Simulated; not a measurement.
# H_i (bond centre, by O) (−1) in a 80-atom cell of LiTaO3 (R3c), part 2 of 2

Wanted: the geometry of H_i (bond centre, by O) at charge −1 in LiTaO3 (R3c), and the states that it brings. We take a cell of 80 host atoms with 1 H put in.

Plane-wave PAW DFT, PBEsol; relaxation and single points of a defect supercell at fixed charge in a uniform background.

So far: The starting structure; Geometry, PBEsol.

## Step 3: Levels and charges at this geometry

Level of this step: plane-wave PAW DFT, PBEsol; single point of a charged defect supercell on the structure relaxed with PBEsol.

The relaxed structure is kept and the sampling changed to a 2×2×2 shifted mesh. This run also reports how far each state near the gap is spread, and the spin density at the nuclei.

The sampling is now a 2×2×2 shifted mesh.

The input, qm1_M2.point/input.yaml:

```yaml
crystal:
  checkpoint: "../qm1_M2.relax.run"
  host: checkpoint
total_charge: -1
basis:
  ecutwfc: 420
  xc_grid: 2
hamiltonian:
  xc: pbesol
kpoints:
  mp_grid: { grid: [2, 2, 2], shift: [0.5, 0.5, 0.5] }
magnetization:
  spin_polarized: true
  initial_magnetization: 2
  spin_locking: { lock_magnetization: hard }
scf:
  occupations: { method: fermi_dirac, width: 0.01 }
  max_iter: 80
output:
  forces: true
  eigenvalues: true
  charged_corrections:
    epsilon: [5.06, 5.06, 5.17]
    static_epsilon: [42.66, 42.66, 37.55]
    defect_position: [0.591548, 0.430982, 0.528446]
  eigenstates: { localisation: true }
  populations: true
  efg: {}
  band_densities: [{ bands: [v1, v1] }, { bands: [c1, c1] }]
  write_density: true
  write_potential: true
  volumetric_format: npy
  elf: true
checkpoint:
  read: "../qm1_M2.relax.run"
  write: "../qm1_M2.point.run"
  compress: false
  write_wavefunctions: false
  write_every: 100000
```

Run with:

```
$ dft run input.yaml --threads 4 --pin off --max-ram 7536MiB --backend cpu --events-out ev --progress --plain --runs-dir out
```

Numbers of over 12 decimals in the logs are rounded to 6 here.

Log:

```text
[...]
crystal.checkpoint: the structure is that of <dir>, a `relax` run, at its step 20: its result, under pbesol at a charge of -1 e; 81 atoms read, 0 with a starting moment; crystal.structure_sha256 for this input is
Ta: output.efg is read without spin–orbit coupling, which moves field gradients at and beside such atoms by some per cent and up to a factor of two; PAW files take it under magnetization.noncollinear and magnetization.spin_orbit
[...]
Crystal: 81 atoms, lattice volume = 840.170 Å³
Basis set: ecut = 420 eV, 16399 PW (Γ), exchange–correlation on 150×150×150 points (8 copies of the dense FFT grid, shifted against one another)
Bands: 355, of which v1, the nominal top of the filled ones, is band 273 counted from 1 (272 counted from 0)
Symmetry: 1 space group operations
[...]
k-points: 4 of 8 (time reversal used)
[...]
Stability of the state it starts from, as read at its close in the collinear treatment: not read negative (Ritz values of 1 − χ₀K, real part plus size of imaginary part, from 1.2 to 1.8, by its mixing steps under no symmetry); [...]
Starting moments: Σ|m| = 2 μB on 81 of 81 sites; this step starts from the density that it was given
[...]
iter 1 solved again at ethr=5.57e-5 eV; its pass at ethr=3.10e-3 eV (dr2=3.04e-1 eV) is discarded
[...]
SCF iter  11: F=-187173.254437 eV  HF=-187173.254437 eV  |F-HF|=1.63e-9  |Δ(HF+E_count)|=   3.75e-9  Δρ=5.31e-7 (↑5.31e-7 ↓4.17e-7)  dr2=9.19e-9  dr2_m=2.93e-10  M=2.000 μB ∫|m|=2.271 μB  ethr=1.81e-11  ⟨swp⟩=7.5  Hψ=14232  notcnv=0
SCF 1 converged in 11 iterations: F = -187173.254437 eV  dr2 = 9.19e-9
[...]
SCF converged after 11 iterations
[...]
Magnetization: 2.0000 μB (274.0000 up, 272.0000 down)
Absolute magnetization: 2.2726 μB (∫|ρ↑−ρ↓|, with the PAW one-centre terms)
[...]
Per-site moments (μB) at R_I (Å): [(0.000109469, 0.834931), (0.000149547, 0.819260), (0.088154, 0.793793), [... 78 left out ...]
Free energy (F): -187173.254437 eV
[...]
Internal energy: -187173.250033 eV  (E = F + TS)
E sigma→0 (E₀):  -187173.252235 eV
Entropy (-TS):   -0.004404 eV (-0.054 meV/atom)
Fermi energy:    11.620060 (↑ 11.669929, ↓ 9.619625) eV
[...]
--- Forces (eV/Å), atoms counted from 1 ---
  atom   1  Li    -0.01855360     0.01489736     0.04669519
  atom   2  Li     0.04853089    -0.01695292    -0.03660781
  atom   3  Ta     0.04333591     0.07078326    -0.09167262
  [... 11 atoms left out ...]
  atom  15  O     -0.05334396     0.00466900     0.11536240
  [... 21 atoms left out ...]
  atom  37  O      0.05925131     0.14519061     0.01131741
  [... 4 atoms left out ...]
  atom  42  Li     0.02874494     0.05207499     0.02220373
  [... 6 atoms left out ...]
  atom  49  O     -0.08380154     0.01666816     0.04651377
  [... 1 atom left out ...]
  atom  51  Li     0.03095354    -0.04691508    -0.02008789
  [... 2 atoms left out ...]
  atom  54  Ta     0.09288839    -0.11927401    -0.11358625
  [... 1 atom left out ...]
  atom  56  O     -0.03149592    -0.04025273    -0.09142107
  [... 11 atoms left out ...]
  atom  68  O     -0.05698777    -0.10712251    -0.02340431
  [... 12 atoms left out ...]
  atom  81  H     -0.01959101     0.05255911     0.04864366
  max |Σ_I F_I| component: 1.38e-5 eV/Å
--- PAW observables at the nuclei: V_zz in 10²¹ V/m², potentials from the cell's mean, atoms counted from 1 ---
  [... 4 lines on atoms farther from the defect left out ...]
  atom   3  Ta V_zz =   +15.606276   η = 0.1428   by run symmetry: allowed
            electrostatic potential = -14487.522962 V   contact ρ = 8144222.577885 e/Å³   contact ρ_s (e/Å³): all electrons -0.817315, valence -0.735482
  [... 22 lines on atoms farther from the defect left out ...]
  atom  15  O  V_zz =    -1.965970   η = 0.9963   by run symmetry: allowed
[...]
atom  37  O  V_zz =    +1.565460   η = 0.9275   by run symmetry: allowed
[...]
atom  42  Li V_zz =    -0.137187   η = 0.5216   by run symmetry: allowed
[...]
atom  49  O  V_zz =    +1.182869   η = 0.4000   by run symmetry: allowed
[...]
atom  51  Li V_zz =    +0.151332   η = 0.0532   by run symmetry: allowed
[...]
atom  54  Ta V_zz =   +13.650234   η = 0.1781   by run symmetry: allowed
[...]
atom  56  O  V_zz =    +8.200049   η = 0.6254   by run symmetry: allowed
[...]
atom  68  O  V_zz =    +1.168794   η = 0.7881   by run symmetry: allowed
[...]
atom  81  H  V_zz =    +2.325406   η = 0.0107   by run symmetry: allowed
[...]
F Makov-Payne    = n/a  (the rows are of the electrons' constant alone; dft place-levels tells what screens the charge)
[...]
--- Band table (eV; the first three rows and the last of 8) ---
[...]
[... further k-points left out ...]
--- Löwdin populations: 81 sites ---
  site symbol       q [e]    m [muB]
     0     Li      2.2795     0.0003
     1     Li      2.2798     0.0002
     2     Ta     11.4238     0.2257
  [... 11 atoms left out ...]
    14      O      6.7454    -0.0061
  [... 21 atoms left out ...]
    36      O      6.7504    -0.0031
  [... 4 atoms left out ...]
    41     Li      2.2752     0.0002
  [... 6 atoms left out ...]
    48      O      6.7357    -0.0068
  [... 1 atom left out ...]
    50     Li      2.2810     0.0002
  [... 2 atoms left out ...]
    53     Ta     11.3973     0.1538
  [... 1 atom left out ...]
    55      O      6.7377    -0.0001
  [... 11 atoms left out ...]
    67      O      6.7551    -0.0036
  [... 12 atoms left out ...]
    80      H      0.6593     0.0003
  spilling = 0.005339 (of n_electrons = 546.000000)
--- Band densities, each state counted as filled ---
  window                                       electrons  max residual (eV)  cut levels
  bands: [v1, v1]                    1.000000 + 1.000000             9.9e-5           0
  bands: [c1, c1]                    1.000000 + 1.000000             9.9e-5           0
```

Run time: 5 min. Hardware: 4 threads of Arm Neoverse V1, shared host; peak memory 5.7 GiB; 19 min of CPU time.

Under PBEsol at a 2×2×2 shifted mesh the largest force component on this structure is 0.29 eV/Å, so it isn't at rest in these settings.

States next to the filling edge at the first k-point, on the run's own zero (eigenstates.tsv). The participation number counts the atoms that a state is spread over, of 81; bands count from 0.

```tsv
spin	band	energy (eV)	occupation	participation	largest share on	share
down	266	7.507	1.00	38.6	O80	0.05
down	267	7.538	1.00	39.1	O10	0.06
down	268	7.547	1.00	39.0	O6	0.06
down	269	7.560	1.00	34.9	O57	0.06
down	270	7.641	1.00	47.6	O55	0.03
down	271	7.671	1.00	48.2	O57	0.04
down	272	11.570	0.00	20.9	Ta3	0.10
down	273	11.610	0.00	21.1	Ta24	0.09
down	274	11.730	0.00	26.6	Ta33	0.07
down	275	11.749	0.00	27.4	Ta14	0.07
down	276	11.769	0.00	28.3	Ta23	0.07
up	270	7.643	1.00	47.6	O55	0.03
up	271	7.673	1.00	48.3	O57	0.04
up	272	11.405	1.00	20.5	Ta3	0.10
up	273	11.449	1.00	21.2	Ta3	0.10
up	274	11.615	1.00	23.4	Ta24	0.08
up	275	11.645	0.92	23.3	Ta14	0.08
up	276	11.700	0.05	25.8	Ta4	0.07
up	277	11.841	0.00	28.3	Ta4	0.06
up	278	12.070	0.00	36.3	Ta54	0.07
up	279	12.136	0.00	39.0	Ta43	0.05
up	280	12.142	0.00	37.8	Ta44	0.06
```

Valence electrons by atom (Löwdin), nearest atoms first, with the excess over far atoms of the same element, which can also hold differences between inequivalent host sites (the log counts sites from 0):

```tsv
atom	distance from the centre (Å)	electrons	excess
O56	1.00	6.738	-0.004
Ta3	1.14	11.424	0.035
H81	1.65	0.659	-
O15	2.24	6.745	0.004
O49	2.25	6.736	-0.006
O68	2.25	6.755	0.014
O37	2.28	6.750	0.009
Li51	2.62	2.281	0.000
```

The largest moments in the atoms' spheres: Ta24 0.10, Ta3 0.09, Ta73 0.08, Ta14 0.06, Ta54 0.06, Ta33 0.06 μB.

Isotropic hyperfine couplings from the contact spin densities (Fermi contact term with core polarisation, no dipolar part), the largest:

```tsv
atom	isotope	distance from the centre (Å)	contact spin density (e/Å³)	A (MHz)
Ta24	181Ta	4.75	-0.957	-38.4
Ta73	181Ta	6.59	-0.852	-34.2
Ta3	181Ta	1.14	-0.817	-32.8
Ta54	181Ta	2.91	-0.591	-23.7
Ta14	181Ta	4.11	-0.583	-23.4
Ta33	181Ta	4.73	-0.577	-23.2
Ta63	181Ta	4.32	-0.532	-21.4
Ta44	181Ta	3.68	-0.507	-20.4
Ta64	181Ta	3.66	-0.500	-20.1
Ta43	181Ta	4.67	-0.458	-18.4
```

Spin density in the ab plane at fractional z = 0.528, through the centre, with atoms of Ta and O and H within 0.45 Å of it.

Ten even steps from '0' (-0.56 × 1e-2 e/Å³) to '9' (4.71 × 1e-2 e/Å³), each cell a mean:
```
2321111111111221111111111111232
3311000111111111211110111111111
2331000011111111221100011111111
1121100011111001111111001111101
1111110011111111111111111111110
1111111111111111111111111111111
1111111111111111111111111111111
1111111111111111111111111111111
1111110011222211111111111111111
2111110001246433211111111111333
4211111001148868621111111111245
3321111111136748942111111112443
3211111111125745631101111112463
4521000111112434951100111111232
2431000011111112453100111111111
1121100001111011122111111111001
1111110001111000111111111111100
1111111111111111111111111111111
1111111111111111111111111111111
1111111111111111111111111111111
1111111111111111111111111112221
2111111111112332111111111123553
4211111111111243211111111113675
5421111111111222211111111112453
```
Columns run along a (10.9 Å), rows up along b (10.9 Å). Atoms in or near the plane, at fractional coordinates: Ta at (0.48, 0.51), O at (0.18, 0.36), Ta at (0.50, 0.00), O at (0.18, 0.87), Ta at (0.99, 0.49), O at (0.69, 0.39), Ta at (0.00, 0.00), O at (0.68, 0.86), H at (0.71, 0.49).

Valence density in the ab plane at fractional z = 0.528, through the centre, with atoms of Ta and O and H within 0.45 Å of it. It is the smooth field of the valence electrons, not physical close to the nuclei.

Ten even steps from '_' (0.0 e/Å³) to '@' (5.8 e/Å³), each cell a mean:
```
##++::__..________________::**####==..__________________..==##
++==::..--==::______________::==++==..::----..____________..--
....__..--%%##--__________............::**@@++..__________....
________..--**==..________......________::**##--__________....
____________......__________....__________..::..____________..
______________________________________________________________
______________________________________________________________
______________________________________________________________
______________________________________________________________
________________..______....__________________....____________
..______________________::++==::________________..______::==--
**::____________________::**##**--________..____________--####
##++::____________________==####**::__..::--::__________..++##
++++::..----::____________..::====::..::**%%++..__________..--
........--%%%%--__________........____..==@@@@==..________....
________..==##++..________......__________::==--..________....
____________..::..__________....____________________________..
______________________________________________________________
______________________________________________________________
______________________________________________________________
______________________________________________________________
________________..________..__________________....________..__
..______________________..--==--..______________..______::====
**::____________________..++####++..____________________--**##
```
Columns run along a (10.9 Å), rows up along b (10.9 Å). Atoms in or near the plane, at fractional coordinates: Ta at (0.48, 0.51), O at (0.18, 0.36), Ta at (0.50, 0.00), O at (0.18, 0.87), Ta at (0.99, 0.49), O at (0.69, 0.39), Ta at (0.00, 0.00), O at (0.68, 0.86), H at (0.71, 0.49).

ELF in the ab plane at fractional z = 0.528, through the centre, with atoms of Ta and O and H within 0.45 Å of it. It is the smooth field of the valence electrons, not physical close to the nuclei.

Ten even steps from '_' (0.02) to '@' (0.90), each cell a mean:
```
**##--==##**==..____..__..==##++****::++##++::______..__::##**
####--==%%%%%%**::____..::::==**##**--##%%%%##==______::::--++
::::..==%%####%%**..__--**##++--::::::**%%##%%%%==__..++##**==
++::__::##%%%%@@%%==..::**%%%%##==....++%%%%%%@@##::__==##%%%%
##++..__::**%%%%%%++..__--**%%%%##--__..++##%%%%%%==__..++##%%
**++::____..::====::..____::==****==..____::==++==::____..--++
....__________________________......__________________________
__________..::::..________________________..::..______________
__________--**##**--..__________________::++##**==..____..____
__________::**%%%%**::..::::..__________..==%%%%##++..__..::..
--..________::**####==::++####++..____..::::==##%%##::::**##**
##++....::..__..--++--..++##++****..::==**%%++--++++--..**##++
++##----##**--..____..__::******##==--##%%@@@@++......__--##++
####====%%%%%%**::____..::::==**##++::%%%%**%%%%--____..::--**
::--::==%%####%%##::__::**##++--::....++%%****%%**..__--****--
++::__::##%%##%%@@++....++%%%%##==..__..**%%@@@@%%--__--##%%%%
##++::__--**%%@@%%**::__::**%%%%##==..__..--**%%##==__..==##%%
**++::____..--==++--..____..==++**==..________..::..______::++
......__________________________....__________________________
____________..::..________________________..--::..____________
__________--++****--..__..______________..==####++::__....____
__________::**%%%%##--__..::::..________..==##%%%%++....::::..
==..________::**%%%%++..--####**--________..++##%%##--..++##**
##++....::..__..==++==..::##**++##--......____--++++--..**##++
```
Columns run along a (10.9 Å), rows up along b (10.9 Å). Atoms in or near the plane, at fractional coordinates: Ta at (0.48, 0.51), O at (0.18, 0.36), Ta at (0.50, 0.00), O at (0.18, 0.87), Ta at (0.99, 0.49), O at (0.69, 0.39), Ta at (0.00, 0.00), O at (0.68, 0.86), H at (0.71, 0.49).

From the caveats of place-levels on the PBEsol run of this state at a 2×2×2 shifted mesh, each cut to its opening words:

- charge −1 (2 μB): it parts from the run at its places by a charge that spreads by about 3.9 Å along one vector (1.5 Å or more is wide), by its potential at epsilon [5.06, 5.06, [...]
- charge −1 (2 μB): the host's ions (past the first shell or, of a walk that freed a part, those that it held) aren't shown at rest: they stand up to 0.223 Å off their sites, 0.90 [...]
- charge −1 (2 μB): its sublattices stand up to 0.0437 Å off the host's, which by the two runs' forces adds about -0.08 eV to its energy against the host's, and moves the band [...]
- charge −1 (2 μB): its displacements don't fall off away from the defect: farther atoms stand 0.038 Å off the host's places
- charge −1 (2 μB): its moments are held at its close (magnetization.spin_locking), by a field of 0.050 eV a Bohr magneton, and its energy and levels are of the state that this [...]

## Step 4: Summary of results

```
charge                                                                 : −1
total moment                                                           : 2.00 μB, locked in the input
energy over the lowest state of this charge, uncorrected               : 0.12 eV
energy gained in the first finished relaxation of this state as set up : 21.83 eV, from the start as set up
largest displacement from the places given at the start                : 1.65 Å
neighbours of H81                                                      : O 1.02, O 1.61, Li 1.96, O 2.33, Li 2.38, O 2.49, Ta 2.53, Ta 2.53 Å
states at the filling edge                                             : filled in part
```

At charge −1 the cell relaxes by 21.83 eV from its start (a figure that depends in part on that start) in its first finished relaxation; after the last one (PBEsol) atoms stand up to 1.65 Å from the places given at the start. place-levels (PBEsol) holds charge −1 at 0 μB (lowest) and 2 μB (0.11 eV over the lowest), and puts (0/−1) at 3.85 eV (with band filling) above the valence top, with a gap of 3.85 eV. Another run of this charge, with another spin or start, lies 0.12 eV lower under PBEsol at a 2×2×2 shifted mesh, a margin that sampling or further relaxation can turn. The energy fell by 21.828 eV from the randomly displaced start; against the sites as typed, H81 ends farthest off, by 1.65 Å, once the mean shift is taken out. H81 ends 1.65 Å from where it was put, so the defect's name tells the start alone. Under PBEsol at a 2×2×2 shifted mesh, some levels at the filling edge are filled in part, under a smearing of 0.01 eV. Under PBEsol the spin or a carrier reads as spread out; as far as it is, those hyperfine couplings shrink as the cell grows and aren't those of a centre alone. Keep in mind: PBEsol makes the gap too small and tends to spread out bound carriers; spin–orbit coupling, which can matter with heavy atoms, is left out; force components of up to 0.29 eV/Å remain in a run at the final settings.

[Logs are printed without paths, hosts, clocks, repeated set-up lines and the standing remarks that a program may print on its own settings, such as how far it seeks lower states.]

[Hosts, paths, dates, database ids (printed as entryN), source tags and the programs' standing remarks are cut or masked in the printed files.]

[A defect's name tells the site on which it was built; relaxed atoms can leave that site.]

[For some hosts the program warned that the k-mesh of the response run may be too coarse for force constants and the static dielectric constant; such warnings are not shown here.]
